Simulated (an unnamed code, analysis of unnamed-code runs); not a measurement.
## Preparing LiNbF6 (R-3) as a host crystal

Aim: the runs on the perfect crystal LiNbF6 (R-3) that a defect calculation needs first.

Program: the unnamed code. Level of theory: plane-wave PAW DFT, PBEsol; single point of the host's primitive cell on a dense mesh, in the first sound run; inputs show where later runs differ. Results are calculated unless marked as measured.

Most raw output is cut from this account.

## 1. The structure

It takes space group R-3 (No. 148, trigonal). The conventional cell has a = 5.558 Å, b = 5.558 Å, c = 13.624 Å, α = 90.00°, β = 90.00°, γ = 120.00°. Nearest to Li lie 6 F at 2.03 Å. Nearest to Nb lie 6 F at 1.90 Å. Nearest to F lie 1 Nb at 1.90 Å and 1 Li at 2.03 Å. Farther neighbours and most contacts between anions are not listed.

## 2. Primitive cell on a dense mesh

A dense mesh gives the host's converged energy, against which the supercell's sampling is tested.

Contents of dense/input.yaml:

```yaml
crystal:
  lattice:
    - [2.7791415804, 1.6045381562, 4.5412116279]
    - [-2.7791415804, 1.6045381562, 4.5412116279]
    - [0.0, -3.2090762625, 4.5412116455]
  atoms:
    - { symbol: Li, position: [0.5, 0.5, 0.5] }
    - { symbol: Nb, position: [1.0, 0.0, 0.0] }
    - { symbol: F, position: [0.2419393005, 0.7603123105, 0.7559413965] }
    - { symbol: F, position: [0.7603123105, 0.7559413965, 0.2419393005] }
    - { symbol: F, position: [0.7559413965, 0.2419393005, 0.7603123105] }
    - { symbol: F, position: [0.7580606995, 0.2396876895, 0.2440586035] }
    - { symbol: F, position: [0.2396876895, 0.2440586035, 0.7580606995] }
    - { symbol: F, position: [0.2440586035, 0.7580606995, 0.2396876895] }
basis:
  ecutwfc: 420
  xc_grid: 2
hamiltonian:
  xc: pbesol
kpoints:
  mp_grid: { grid: [6, 6, 6] }
scf:
  occupations: { method: fermi_dirac, width: 0.01 }
  max_iter: 80
```

The run is started by

```
dft run input.yaml --threads 4 --pin off --max-ram 7536MiB --backend cpu --events-out ev --progress --plain --runs-dir out
```

Run time: 1.6 s. Hardware: 4 threads of Arm Neoverse V2, shared host; peak memory 0.64 GiB.

## 3. Self-consistent run

This step: plane-wave PAW DFT, PBEsol; single point of the defect-free supercell, a test of its k-points (unnamed code).

System of this step: LiNbF6 (R-3). The cell holds 64 atoms: 8 Li, 8 Nb and 48 F. Its edges and angles: a = 11.121 Å, b = 11.121 Å, c = 11.121 Å, α = 60.0°, β = 60.0°, γ = 60.0°.

Contents of pristine.sampling/input.yaml:

```yaml
crystal:
  lattice:
    - [5.5582831608, 3.2090763124, 9.0824232558]
    - [-5.5582831608, 3.2090763124, 9.0824232558]
    - [0.0, -6.4181525251, 9.0824232911]
  atoms:
    - { symbol: Li, position: [0.25, 0.25, 0.25] }
    - { symbol: Nb, position: [0.0, 0.0, 0.0] }
    - { symbol: F, position: [0.1209696502, 0.3801561552, 0.3779706982] }
    - { symbol: F, position: [0.3801561552, 0.3779706982, 0.1209696502] }
    - { symbol: F, position: [0.3779706982, 0.1209696502, 0.3801561552] }
    - { symbol: F, position: [0.3790303498, 0.1198438448, 0.1220293018] }
    - { symbol: F, position: [0.1198438448, 0.1220293018, 0.3790303498] }
    - { symbol: F, position: [0.1220293018, 0.3790303498, 0.1198438448] }
[... 52 atom lines left out ...]
    - { symbol: F, position: [0.8779706982, 0.6209696502, 0.8801561552] }
    - { symbol: F, position: [0.8790303498, 0.6198438448, 0.6220293018] }
    - { symbol: F, position: [0.6198438448, 0.6220293018, 0.8790303498] }
    - { symbol: F, position: [0.6220293018, 0.8790303498, 0.6198438448] }
basis:
  ecutwfc: 420
  xc_grid: 2
hamiltonian:
  xc: pbesol
kpoints:
  mp_grid: { grid: [1, 1, 1] }
scf:
  occupations: { method: fermi_dirac, width: 0.01 }
  max_iter: 80
```

The job ended after 4 s (4 threads; peak memory 1.3 GiB).

This step gave:

```
energy over dense mesh : 0.002369 eV/atom
```

## 4. Defect free supercell relaxed from its symmetric sites

This cell, the one that will hold the defects, is built from the relaxed host. Its coarser k-points can move the atoms a little, so it is relaxed from the symmetric sites, as the reference for the test of stability.

This step: plane-wave PAW DFT, PBEsol; relaxation of the defect-free supercell from its symmetric sites (unnamed code).

pristine.symmetric/input.yaml, as its differences from pristine.sampling/input.yaml of step 3:

```diff
@@ -80 +80,12 @@
   max_iter: 80
+output:
+  forces: true
+relax:
+  f_tol: 0.01
+  max_steps: 60
+  escape_saddle: false
+checkpoint:
+  write: "../pristine.symmetric.run"
+  compress: false
+  write_wavefunctions: false
+  write_every: 100000
```

It took 6.3 s on 4 threads; peak memory 1.3 GiB.

Hardly anything moved in the relaxation; the energy changed by under 0.2 meV an atom.

## 5. Defect free supercell relaxed from displaced atoms

This step: plane-wave PAW DFT, PBEsol; relaxation of the defect-free supercell from random displacements, a test of the host's stability (unnamed code).

pristine.rattled/input.yaml, as its differences from pristine.symmetric/input.yaml of step 4:

```diff
@@ -84,6 +84,6 @@
   f_tol: 0.01
-  max_steps: 60
-  escape_saddle: false
+  max_steps: 120
+  random_displacement: { amplitude: 0.08, seed: 888 }
 checkpoint:
-  write: "../pristine.symmetric.run"
+  write: "../pristine.rattled.run"
   compress: false
```

Run time: 25 s. Hardware: 4 threads; peak memory 1.3 GiB.

Relaxation path:

```csv
step,energy less that of the first step (eV),largest force component (eV/Å)
1,0.0000,6.4165
2,-2.7815,1.9788
3,-3.2004,0.0264
4,-3.2004,0.0259
5,-3.2011,0.0016
```

The atoms that moved most (Å, from the sites as typed, ahead of the random displacement, the mean shift of all atoms taken out):

```
atom      dx      dy      dz  length
 F63   0.004   0.017  -0.025   0.030
 F60  -0.003  -0.016   0.025   0.030
  F4  -0.003  -0.016   0.024   0.029
  F7   0.004   0.016  -0.023   0.028
 F44  -0.025  -0.004   0.008   0.026
 F23   0.024   0.005  -0.007   0.026
 F47   0.024   0.005  -0.008   0.026
 F62  -0.002   0.021   0.012   0.024
```

The relaxation ends 50 meV an atom lower than the displaced start, with a largest force component of 0.0016 eV/Å.

## 6. Results

| Item | Value |
| --- | --- |
| supercell relaxed in its symmetry less the displaced and relaxed one | 0.000 eV |
| energy an atom at the zone centre alone less that on the dense mesh | 0.002 eV |

**Reading.** Step 5: The energy fell by 3.201 eV from the randomly displaced start; against the sites as typed, F63 ends farthest off, by 0.03 Å, once the mean shift is taken out. The displaced cell ends within 0.01 eV of the symmetric one relaxed in its symmetry, so no lower structure shows in this supercell. All at zero temperature.

[Logs are printed without paths, hosts, clocks, repeated set-up lines and the standing remarks that a program may print on its own settings, such as how far it seeks lower states.]

[Hosts, paths, dates, database ids (printed as entryN), source tags and the programs' standing remarks are cut or masked in the printed files.]

[Runs of the host that timed out are not shown.]

[For some hosts the program warned that the k-mesh of the response run may be too coarse for force constants and the static dielectric constant; such warnings are not always shown.]
